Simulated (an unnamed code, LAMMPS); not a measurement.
## Glassy 83P2O5-8BaO-8K2O (mol %) (75 atoms): a reference run and its variants

Density of this cell: 2.56 g/cm³. The cell holds 75 atoms: 20 P, 1 Ba, 2 K and 52 O. Its edges and angles: a = 10.265 Å, b = 10.265 Å, c = 10.265 Å, α = 90.0°, β = 90.0°, γ = 90.0°. 75 atoms (20 P, 1 Ba, 2 K, 52 O) placed at random at 2.53 g/cm³, melted at 4000 K for 10 ps at fixed volume with the Morse and Coulomb pair potential with partial charges (Pedone, Malavasi, Menziani, Cormack and Segre, J. Phys. Chem. B 110, 11780 (2006)). Quenched from 4000 K to 300 K at 20 K/ps and fixed volume, held 10 ps at zero pressure.

Geometry: as built.

Reference run: Kohn-Sham DFT, PBE, PAW (set soft_2), plane waves (unnamed code), cutoff 420 eV, Γ point, fermi-dirac smearing of 0.025 eV.

```
r.m.s. force component                           : 1.477 eV/Å
pressure                                         : 2.579 GPa
gap (highest filled to lowest empty level) : 1.73 eV
SCF cycles                                       : 10
time                                             : 32 s on 4 threads of Arm Neoverse N1, shared host
```

Q: Estimate how much each variant changes the results, and its time and memory.
- own harder PAW set (930 eV)
- functional PBEsol
- functional HSE06
- cutoff 250 eV
- dispersion D3(BJ)+ATM
- cutoff 500 eV
- basis.xc_grid = 4, crystal.symmetry.detect = false and scf.mixing.preconditioner = "kerker"

Each row is set against the plane-wave reference (Kohn-Sham DFT, PBE, PAW (set soft_2), plane waves; r.m.s. force component 1.48 eV/Å). Energies are set beside the reference only for runs with its functional, potentials and electron count. The program adds a Pulay correction for the finite basis to its stress, so pressure follows the cutoff otherwise than in a code without one. Times are for 4 threads of Arm Neoverse N1, shared host. The reference's time includes grids, which some other runs skip.

```csv
run,"Δ force, r.m.s. (meV/Å)",share of r.m.s. force (%),Δ energy (meV/atom),Δ pressure (GPa),Δ gap (eV),cycles,time,host memory (GiB)
reference,-,-,-,-,-,10,32 s,1.3
own harder PAW set (930 eV),9.04,0.612,-,-0.0339,-0.0112,13,1.7 min,3.9
functional PBEsol,86.9,5.88,-,-2.74,0.0111,10,28 s,1.3
functional HSE06,351,23.8,-,-5.86,1.75,17,6.4 min,2.9
cutoff 250 eV,236,16.0,1336,3.60,-0.0241,11,18 s,0.76
dispersion D3(BJ)+ATM,13.3,0.899,-,-1.43,0,10,31 s,1.3
cutoff 500 eV,0.989,0.067,-3.46,0.0174,9.0e-4,10,36 s,1.5
"basis.xc_grid = 4, crystal.symmetry.detect = false and scf.mixing.preconditioner = "kerker"",0.061,0.0042,-,0,-1.0e-4,20,49 s,1.9
```

Among the changes of functional, dispersion, potentials or spin set against this reference, functional HSE06 moves the forces most, by 351 meV/Å r.m.s. (24 %). Among numerical settings the force difference runs from 0.061 meV/Å (basis.xc_grid = 4, crystal.symmetry.detect = false and scf.mixing.preconditioner = "kerker") to 236 meV/Å (cutoff 250 eV). The gap changes by +1.75 eV with HSE06. 

[Logs are printed without paths, hosts, clocks, repeated set-up lines and the standing remarks that a program may print on its own settings, such as how far it seeks lower states.]

[Hosts, paths, dates, database ids (printed as entryN), source tags and the programs' standing remarks are cut or masked in the printed files.]
